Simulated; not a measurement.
# AlN (F-43m): phonon inputs changed, part 3 of 3

Wanted: the effect of changed and faulty phonon settings on AlN (F-43m).

DFT LDA, scalar-relativistic, plane waves, PAW.

So far, highest frequency on the path or at a solved wavevector (cm⁻¹): step 3 (the dispersion) 902; step 5 (q mesh 2×2×2) 822.

### Step 6. Test: a typed displacement of 0.08 Å

The change under test: a typed displacement of 0.08 Å. A short step drowns in force noise and a long one picks up anharmonic terms. Against the base run the input also has finite displacements, to which this key belongs, in place of linear response, in a 2×2×2 supercell and no typed dielectric and Born tensors.

File input.yaml:

```yaml
crystal:
  lattice:
    - [0.0, 2.1711276015, 2.1711276015]
    - [2.1711276015, 0.0, 2.1711276015]
    - [2.1711276015, 2.1711276015, 0.0]
  atoms:
    - { symbol: Al, position: [0.0, 0.0, 0.0] }
    - { symbol: "N", position: [0.75, 0.75, 0.75] }
kpoints:
  mp_grid: { grid: [8, 8, 8] }
hamiltonian:
  xc: lda
scf:
  occupations: { method: fixed }
output:
  eigenvalues: true
phonons:
  method: fd
  supercell: [2, 2, 2]
  temperatures: { t_max: 1000, t_step: 50 }
  qpath:
    path:
      - [[0.0, 0.0, 0.0], [-0.5, -0.5, 0.0], [-0.375, -0.375, 0.25]]
      - [[-0.375, 0.0, 0.375], [0.0, 0.0, 0.0], [0.0, 0.0, 0.5], [-0.5, -0.25, 0.25], [-0.5, -0.5, 0.0]]
    npoints: 10
  amplitude: 0.08
```

Command:

```
> dft run input.yaml --threads 4 --pin off --max-ram 7168MiB --backend cpu --events-out ev --progress --plain --runs-dir out
```

Numbers of over 12 decimals in the logs are rounded to 6 here.

Output:

```text
[...]
Crystal: 16 atoms, lattice volume = 163.748 Å³
Basis set: ecut = 420 eV, 3143 PW (Γ)
Bands: 48, of which v1, the nominal top of the filled ones, is band 32 counted from 1 (31 counted from 0)
Symmetry: 192 space group operations
k-points: 8 of 64 (time reversal used)
[...]
SCF iter   1: F=—  HF=-7118.492632 eV  |F-HF|=—  |Δ(HF+E_count)|=         —  Δρ=2.71e-7  dr2=4.51e-11  ethr=1.56e-11  ⟨swp⟩=3.0  Hψ=952  notcnv=0
[...]
SCF iter   2: F=-7118.492632 eV  HF=-7118.492632 eV  |F-HF|=3.64e-12  |Δ(HF+E_count)|=  5.46e-12  Δρ=1.55e-7  dr2=1.74e-11  ethr=1.00e-12  ⟨swp⟩=3.0  Hψ=797  notcnv=0
SCF 1 converged in 2 iterations: F = -7118.492632 eV  dr2 = 1.74e-11
[...]
Crystal: 2 atoms, lattice volume = 20.469 Å³
Basis set: ecut = 420 eV, 411 PW (Γ), exchange–correlation on 48×48×48 points (8 copies of the dense FFT grid, shifted against one another)
Bands: 8, of which v1, the nominal top of the filled ones, is band 4 counted from 1 (3 counted from 0)
Symmetry: 24 space group operations
k-points: 95 of 512 (irreducible under 4 space group operations, time reversal used)
[...]
SCF iter   3: F=-889.811579 eV  HF=-889.811579 eV  |F-HF|=2.27e-13  |Δ(HF+E_count)|=  4.55e-13  Δρ=2.12e-8  dr2=5.23e-14  ethr=1.00e-12  ⟨swp⟩=1.0  Hψ=1900  notcnv=0
SCF 2 converged in 3 iterations: F = -889.811579 eV  dr2 = 5.23e-14
[...]
Symmetry: 4 space group operations
k-points: 18 of 64 (time reversal used)
[...]
SCF iter  10: F=-7118.423165 eV  HF=-7118.423165 eV  |F-HF|=5.46e-12  |Δ(HF+E_count)|=  2.73e-11  Δρ=7.86e-8  dr2=9.61e-12  ethr=1.00e-12  ⟨swp⟩=3.2  Hψ=2093  notcnv=0
SCF 3 converged in 10 iterations: F = -7118.423165 eV  dr2 = 9.61e-12
[...]
Symmetry: 2 space group operations
k-points: 24 of 64 (time reversal used)
[...]
SCF iter   9: F=-7118.427987 eV  HF=-7118.427987 eV  |F-HF|=2.73e-11  |Δ(HF+E_count)|=  3.78e-10  Δρ=1.93e-7  dr2=6.00e-11  ethr=1.00e-12  ⟨swp⟩=3.0  Hψ=3789  notcnv=0
SCF 4 converged in 9 iterations: F = -7118.427987 eV  dr2 = 6.00e-11
[...]
the harmonic batch is solved at displacements of 0.04 Å and a dr2 threshold of 1.0e-9 eV too, to whose constants those of the typed 0.08 Å and 1.0e-9 eV are held (scf.occupations.method, Limitations)
SCF iter   1: F=—  HF=-7118.492632 eV  |F-HF|=—  |Δ(HF+E_count)|=         —  Δρ=2.71e-7  dr2=4.51e-11  ethr=1.56e-11  ⟨swp⟩=3.0  Hψ=952  notcnv=0
SCF iter   2: F=-7118.492632 eV  HF=-7118.492632 eV  |F-HF|=3.64e-12  |Δ(HF+E_count)|=  5.46e-12  Δρ=1.55e-7  dr2=1.74e-11  ethr=1.00e-12  ⟨swp⟩=3.0  Hψ=797  notcnv=0
SCF 5 converged in 2 iterations: F = -7118.492632 eV  dr2 = 1.74e-11
[...]
SCF iter   9: F=-7118.475242 eV  HF=-7118.475242 eV  |F-HF|=2.64e-11  |Δ(HF+E_count)|=  5.37e-11  Δρ=1.39e-7  dr2=3.22e-11  ethr=1.00e-12  ⟨swp⟩=4.0  Hψ=2513  notcnv=0
SCF 6 converged in 9 iterations: F = -7118.475242 eV  dr2 = 3.22e-11
[...]
SCF iter   9: F=-7118.476527 eV  HF=-7118.476527 eV  |F-HF|=3.46e-11  |Δ(HF+E_count)|=  1.36e-11  Δρ=1.80e-7  dr2=4.94e-11  ethr=1.00e-12  ⟨swp⟩=4.0  Hψ=3279  notcnv=0
SCF 7 converged in 9 iterations: F = -7118.476527 eV  dr2 = 4.94e-11
WARN: the harmonic batch is taken at displacements of 0.04 Å and a dr2 threshold of 1.0e-9 eV from here on, in place of the typed 0.08 Å and 1.0e-9 eV, a step that its levels, its solves or its constants may not bear out (scf.occupations.method, Limitations); of what is allowed (1 % of a squared frequency or a pattern's product, and what the solves leave) the two part by 1.10
[...]
SCF iter   1: F=—  HF=-7118.492632 eV  |F-HF|=—  |Δ(HF+E_count)|=         —  Δρ=2.71e-7  dr2=4.51e-11  ethr=1.56e-11  ⟨swp⟩=3.0  Hψ=952  notcnv=0
SCF iter   2: F=-7118.492632 eV  HF=-7118.492632 eV  |F-HF|=3.64e-12  |Δ(HF+E_count)|=  5.46e-12  Δρ=1.55e-7  dr2=1.74e-11  ethr=1.00e-12  ⟨swp⟩=3.0  Hψ=797  notcnv=0
SCF 8 converged in 2 iterations: F = -7118.492632 eV  dr2 = 1.74e-11
[...]
SCF iter   8: F=-7118.488283 eV  HF=-7118.488283 eV  |F-HF|=2.18e-11  |Δ(HF+E_count)|=  4.64e-11  Δρ=1.41e-7  dr2=3.27e-11  ethr=1.00e-12  ⟨swp⟩=4.0  Hψ=2520  notcnv=0
SCF 9 converged in 8 iterations: F = -7118.488283 eV  dr2 = 3.27e-11
[...]
SCF iter   8: F=-7118.488609 eV  HF=-7118.488609 eV  |F-HF|=4.73e-11  |Δ(HF+E_count)|=  3.88e-10  Δρ=2.10e-7  dr2=7.24e-11  ethr=1.00e-12  ⟨swp⟩=2.8  Hψ=3709  notcnv=0
SCF 10 converged in 8 iterations: F = -7118.488609 eV  dr2 = 7.24e-11
the harmonic batch is taken at displacements of 0.02 Å and a dr2 threshold of 1.0e-9 eV from here on, in place of 0.04 Å and 1.0e-9 eV, a step that its levels, its solves or its constants may not bear out (scf.occupations.method, Limitations); of what is allowed (1 % of a squared frequency or a pattern's product, and what the solves leave) the two part by 0.27
SCF converged after 2 iterations
Free energy (F): -7118.492632 eV
[...]
Internal energy: -7118.492632 eV  (E = F + TS)
E sigma→0 (E₀):  -7118.492632 eV
Fermi energy:    6.862143 eV
[...]
--- Band table (eV; the first three rows and the last of 8) ---
  k-point 0: bands = [... 28 lower, 6.3785, 6.8621, 6.8621, 6.8621, 10.1143, 10.1143, 10.1143, 11.2501, ... 12 higher]
  k-point 1: bands = [... 28 lower, 6.4413, 6.4413, 6.7833, 6.7833, 10.9687, 10.9687, 10.9687, 12.1644, ... 12 higher]
  k-point 2: bands = [... 28 lower, 6.6045, 6.6045, 6.6045, 6.6045, 12.7113, 12.7113, 12.7113, 12.7113, ... 12 higher]
  k-point 7: bands = [... 28 lower, 6.2524, 6.2524, 6.2524, 6.2524, 13.3509, 13.3509, 13.3509, 13.3509, ... 12 higher]
--- Phonons: 2 displaced members + reference (amplitude 0.02 Å, Σ member SCF iterations 16) ---
  symmetry images taken by loose's conditions (phonons.symmetry_images: auto; settled by the asymmetry read); asymmetry of the core-correction force 2.3e-7 eV/Å at the most on a site, 2.4e-6 eV/Å summed over every site of the supercell
  ASR residual: 8.085e-3 → 0.000e0 eV/Å²; symmetrization residual: 1.919e-3 eV/Å²
  largest component of a force at the reference: 1.1e-16 eV/Å
  ASR residual per site (eV/Å²): 8.07e-3 8.08e-3
  Γ frequencies (cm⁻¹): 0.00 0.00 0.00 664.22 664.22 664.22
[...]
ε∞ (high-frequency dielectric tensor):
        4.527797     0.000000     0.000000
       -0.000000     4.527797     0.000000
        0.000000    -0.000000     4.527797
[...]
Born effective charges Z* (e; rows j = field, columns β = displacement):
    site 0:
         2.54581   -0.00000    0.00000
         0.00000    2.54581    0.00000
         0.00000    0.00000    2.54581
    site 1:
        -2.54581    0.00000   -0.00000
        -0.00000   -2.54581   -0.00000
        -0.00000   -0.00000   -2.54581
  Z* charge neutrality: 1.295e-5 e pre-enforcement
[...]
optical modes at Γ without the LO–TO term, one row a degenerate level:
      ω (cm⁻¹)  modes    IR ((D/Å)²/amu)
        664.22      3            48.6502
  optical modes at Γ + LO–TO along q̂ = [1.0000, 0.0000, 0.0000]:
      ω (cm⁻¹)  modes    IR ((D/Å)²/amu)
        664.22      2            32.4335
        902.44      1            16.2167
  optical modes at Γ + LO–TO along q̂ = [0.0000, 1.0000, 0.0000]:
      ω (cm⁻¹)  modes    IR ((D/Å)²/amu)
        664.22      2            32.4335
        902.44      1            16.2167
  optical modes at Γ + LO–TO along q̂ = [0.0000, 0.0000, 1.0000]:
      ω (cm⁻¹)  modes    IR ((D/Å)²/amu)
        664.22      2            32.4335
        902.44      1            16.2167
[...]
```

Run time: 36 s. Hardware: 4 threads of Arm Neoverse N1, shared host; peak memory 0.56 GiB.

Numbers from this step:

```
atoms in the supercell                                  : 16
sum-rule residual before enforcement                    : 0.008085 eV/Å²
miss of the charge sum rule                             : 1.29e-5 e
highest frequency on the path or at a solved wavevector : 902.4 cm⁻¹
mean frequency                                          : 524 cm⁻¹
highest optical mode at the zone centre (no LO-TO term) : 664.2 cm⁻¹
lowest optical zone-centre mode                         : 664.2 cm⁻¹
top of the zone-centre spectrum with the field          : 902.4 cm⁻¹
```

Without the LO-TO term. Patterns of degenerate modes are one choice out of their space. The modes at Γ (shares of kinetic energy by element, %):

| mode | frequency (cm⁻¹) | symmetry | Al % | N % |
| --- | --- | --- | --- | --- |
| 1 | 0.0 | acoustic | 66 | 34 |
| 2 | 0.0 | acoustic | 66 | 34 |
| 3 | 0.0 | acoustic | 66 | 34 |
| 4 | 664.2 | T2 | 34 | 66 |
| 5 | 664.2 | T2 | 34 | 66 |
| 6 | 664.2 | T2 | 34 | 66 |

With finite displacements and a typed displacement of 0.08 Å in place of linear response, the modes at Γ move by up to 0.1 cm⁻¹. The program judged the typed step too long and went on with 0.02 Å, as its log says.

### Step 7. Test: listed wavevectors

The change under test: listed wavevectors. Wavevectors can be solved one by one, with no interpolation. Against the base run the input also has no typed dielectric and Born tensors.

input.yaml, the sections that differ from step 6:

```yaml
phonons:
  method: dfpt
  qpoints: [[0.5, 0, 0], [0.5, 0.5, 0], [0.25, 0, 0]]
# crystal, kpoints, hamiltonian, scf, output: as in step 6
```

Output:

```text
[...]
Crystal: 2 atoms, lattice volume = 20.469 Å³
Basis set: ecut = 420 eV, 411 PW (Γ), exchange–correlation on 48×48×48 points (8 copies of the dense FFT grid, shifted against one another)
Bands: 8, of which v1, the nominal top of the filled ones, is band 4 counted from 1 (3 counted from 0)
Symmetry: 24 space group operations
k-points: 29 of 512 (time reversal used)
[...]
SCF iter   1: F=—  HF=-889.817345 eV  |F-HF|=—  |Δ(HF+E_count)|=         —  Δρ=8.92e-3  dr2=1.84e-2  ethr=1.77e-3  ⟨swp⟩=4.6  Hψ=1551  notcnv=0  defer=4
[...]
SCF iter   7: F=-889.811579 eV  HF=-889.811579 eV  |F-HF|=2.27e-13  |Δ(HF+E_count)|=  4.77e-12  Δρ=5.00e-8  dr2=3.15e-13  ethr=1.00e-12  ⟨swp⟩=5.1  Hψ=1121  notcnv=0
SCF 1 converged in 7 iterations: F = -889.811579 eV  dr2 = 3.15e-13
[...]
SCF converged after 7 iterations
Free energy (F): -889.811579 eV
[...]
Internal energy: -889.811579 eV  (E = F + TS)
E sigma→0 (E₀):  -889.811579 eV
Fermi energy:    6.862143 eV
[...]
--- Band table (eV; the first three rows and the last of 29) ---
[...]
ASR residual: 4.599e-5 → 0.000e0 eV/Å²; symmetrization residual: 1.139e-6 eV/Å²
  ASR residual per site (eV/Å²): 2.29e-6 4.60e-5
  Γ frequencies (cm⁻¹): 0.00 0.00 0.00 664.15 664.15 664.15
  non-analytic LO–TO correction: not included (Born effective charges unavailable; polar crystals: no LO–TO splitting at Γ)
--- Phonons (arbitrary-q DFPT): 3 explicit q-points ---
  q = [0.5, 0, 0] (2 solved perturbations on 150 of 512 k-point pairs; hermiticity 5.29e-8, symmetrization 4.62e-15): 226.59 226.59 583.32 654.52 654.52 733.08
  q = [0.5, 0.5, 0] (4 solved perturbations in 308 linear systems a pass and spin channel, the states on 95 of 512 k-point pairs; hermiticity 6.66e-8, symmetrization 2.97e-15): 337.94 337.94 590.86 667.83 667.83 718.50
[...]
```

It took 8.6 s on 4 threads; peak memory 0.39 GiB.

Numbers from this step:

* sum-rule residual before enforcement: 4.60e-5 eV/Å²
* highest optical mode at the zone centre (no LO-TO term): 664.1 cm⁻¹
* lowest optical zone-centre mode: 664.1 cm⁻¹

Frequencies (cm⁻¹) solved at each listed wavevector; negative means imaginary. Points related by symmetry give equal rows. Frequencies by wavevector, by row:

| q in reciprocal lattice units | mode 1 | mode 2 | mode 3 | mode 4 | mode 5 | mode 6 |
| --- | --- | --- | --- | --- | --- | --- |
| 0.5 0 0 | 226.6 | 226.6 | 583.3 | 654.5 | 654.5 | 733.1 |
| 0.5 0.5 0 | 337.9 | 337.9 | 590.9 | 667.8 | 667.8 | 718.5 |
| 0.25 0 0 | 164 | 164 | 369.3 | 660 | 660 | 843.6 |

Without the LO-TO term. Patterns of degenerate modes are one choice out of their space. Modes at Γ, with each element's share of the kinetic energy:

| mode | frequency (cm⁻¹) | symmetry | Al % | N % |
| --- | --- | --- | --- | --- |
| 1 | 0.0 | acoustic | 66 | 34 |
| 2 | 0.0 | acoustic | 66 | 34 |
| 3 | 0.0 | acoustic | 66 | 34 |
| 4 | 664.1 | T2 | 34 | 66 |
| 5 | 664.1 | T2 | 34 | 66 |
| 6 | 664.1 | T2 | 34 | 66 |

Solved one by one, the lowest modes are 226.6 cm⁻¹ at q = (0.5, 0, 0), 337.9 cm⁻¹ at q = (0.5, 0.5, 0) and 164.0 cm⁻¹ at q = (0.25, 0, 0).

### Step 8. Summary of results

```yaml
highest_optical_mode_at_the_zone_centre_no_lo_to_term_base: 664 cm⁻¹
lowest_optical_zone_centre_mode_base: 664 cm⁻¹
highest_optical_mode_at_the_zone_centre_no_lo_to_term_scf_threshold_0p001_ev: 664 cm⁻¹
lowest_optical_zone_centre_mode_scf_threshold_0p001_ev: 664 cm⁻¹
highest_optical_mode_at_the_zone_centre_no_lo_to_term_first_element_s_mass_doubled: 605 cm⁻¹
lowest_optical_zone_centre_mode_first_element_s_mass_doubled: 605 cm⁻¹
highest_optical_mode_at_the_zone_centre_no_lo_to_term_a_typed_displacement_of_0p08_a: 664 cm⁻¹
lowest_optical_zone_centre_mode_a_typed_displacement_of_0p08_a: 664 cm⁻¹
highest_optical_mode_at_the_zone_centre_no_lo_to_term_listed_wavevectors: 664 cm⁻¹
lowest_optical_zone_centre_mode_listed_wavevectors: 664 cm⁻¹
```

In words: Of the tests that ran, the largest move (59.4 cm⁻¹) comes with first element's mass doubled. With SCF threshold 0.001 eV the modes at Γ move by less than 0.1 cm⁻¹. The program converged the ground state far past the typed threshold, as a response run does, so the frequencies hardly move; the sum-rule residuals can still show it. With first element's mass doubled the modes at Γ move by up to 59.4 cm⁻¹. With finite displacements and a typed displacement of 0.08 Å in place of linear response, the modes at Γ move by up to 0.1 cm⁻¹. The program judged the typed step too long and went on with 0.02 Å, as its log says. Solved one by one, the lowest modes are 226.6 cm⁻¹ at q = (0.5, 0, 0), 337.9 cm⁻¹ at q = (0.5, 0.5, 0) and 164.0 cm⁻¹ at q = (0.25, 0, 0). The program warns that the interpolation holds no quadrupole term, so branches close to Γ can be off in this crystal. These are harmonic frequencies at zero temperature: anharmonic shifts, linewidths and thermal expansion are left out.

[Logs are printed without paths, hosts, clocks, repeated set-up lines and the standing remarks that a program may print on its own settings, such as how far it seeks lower states.]

[Hosts, paths, dates, database ids (printed as entryN), source tags and the programs' standing remarks are cut or masked in the printed files.]
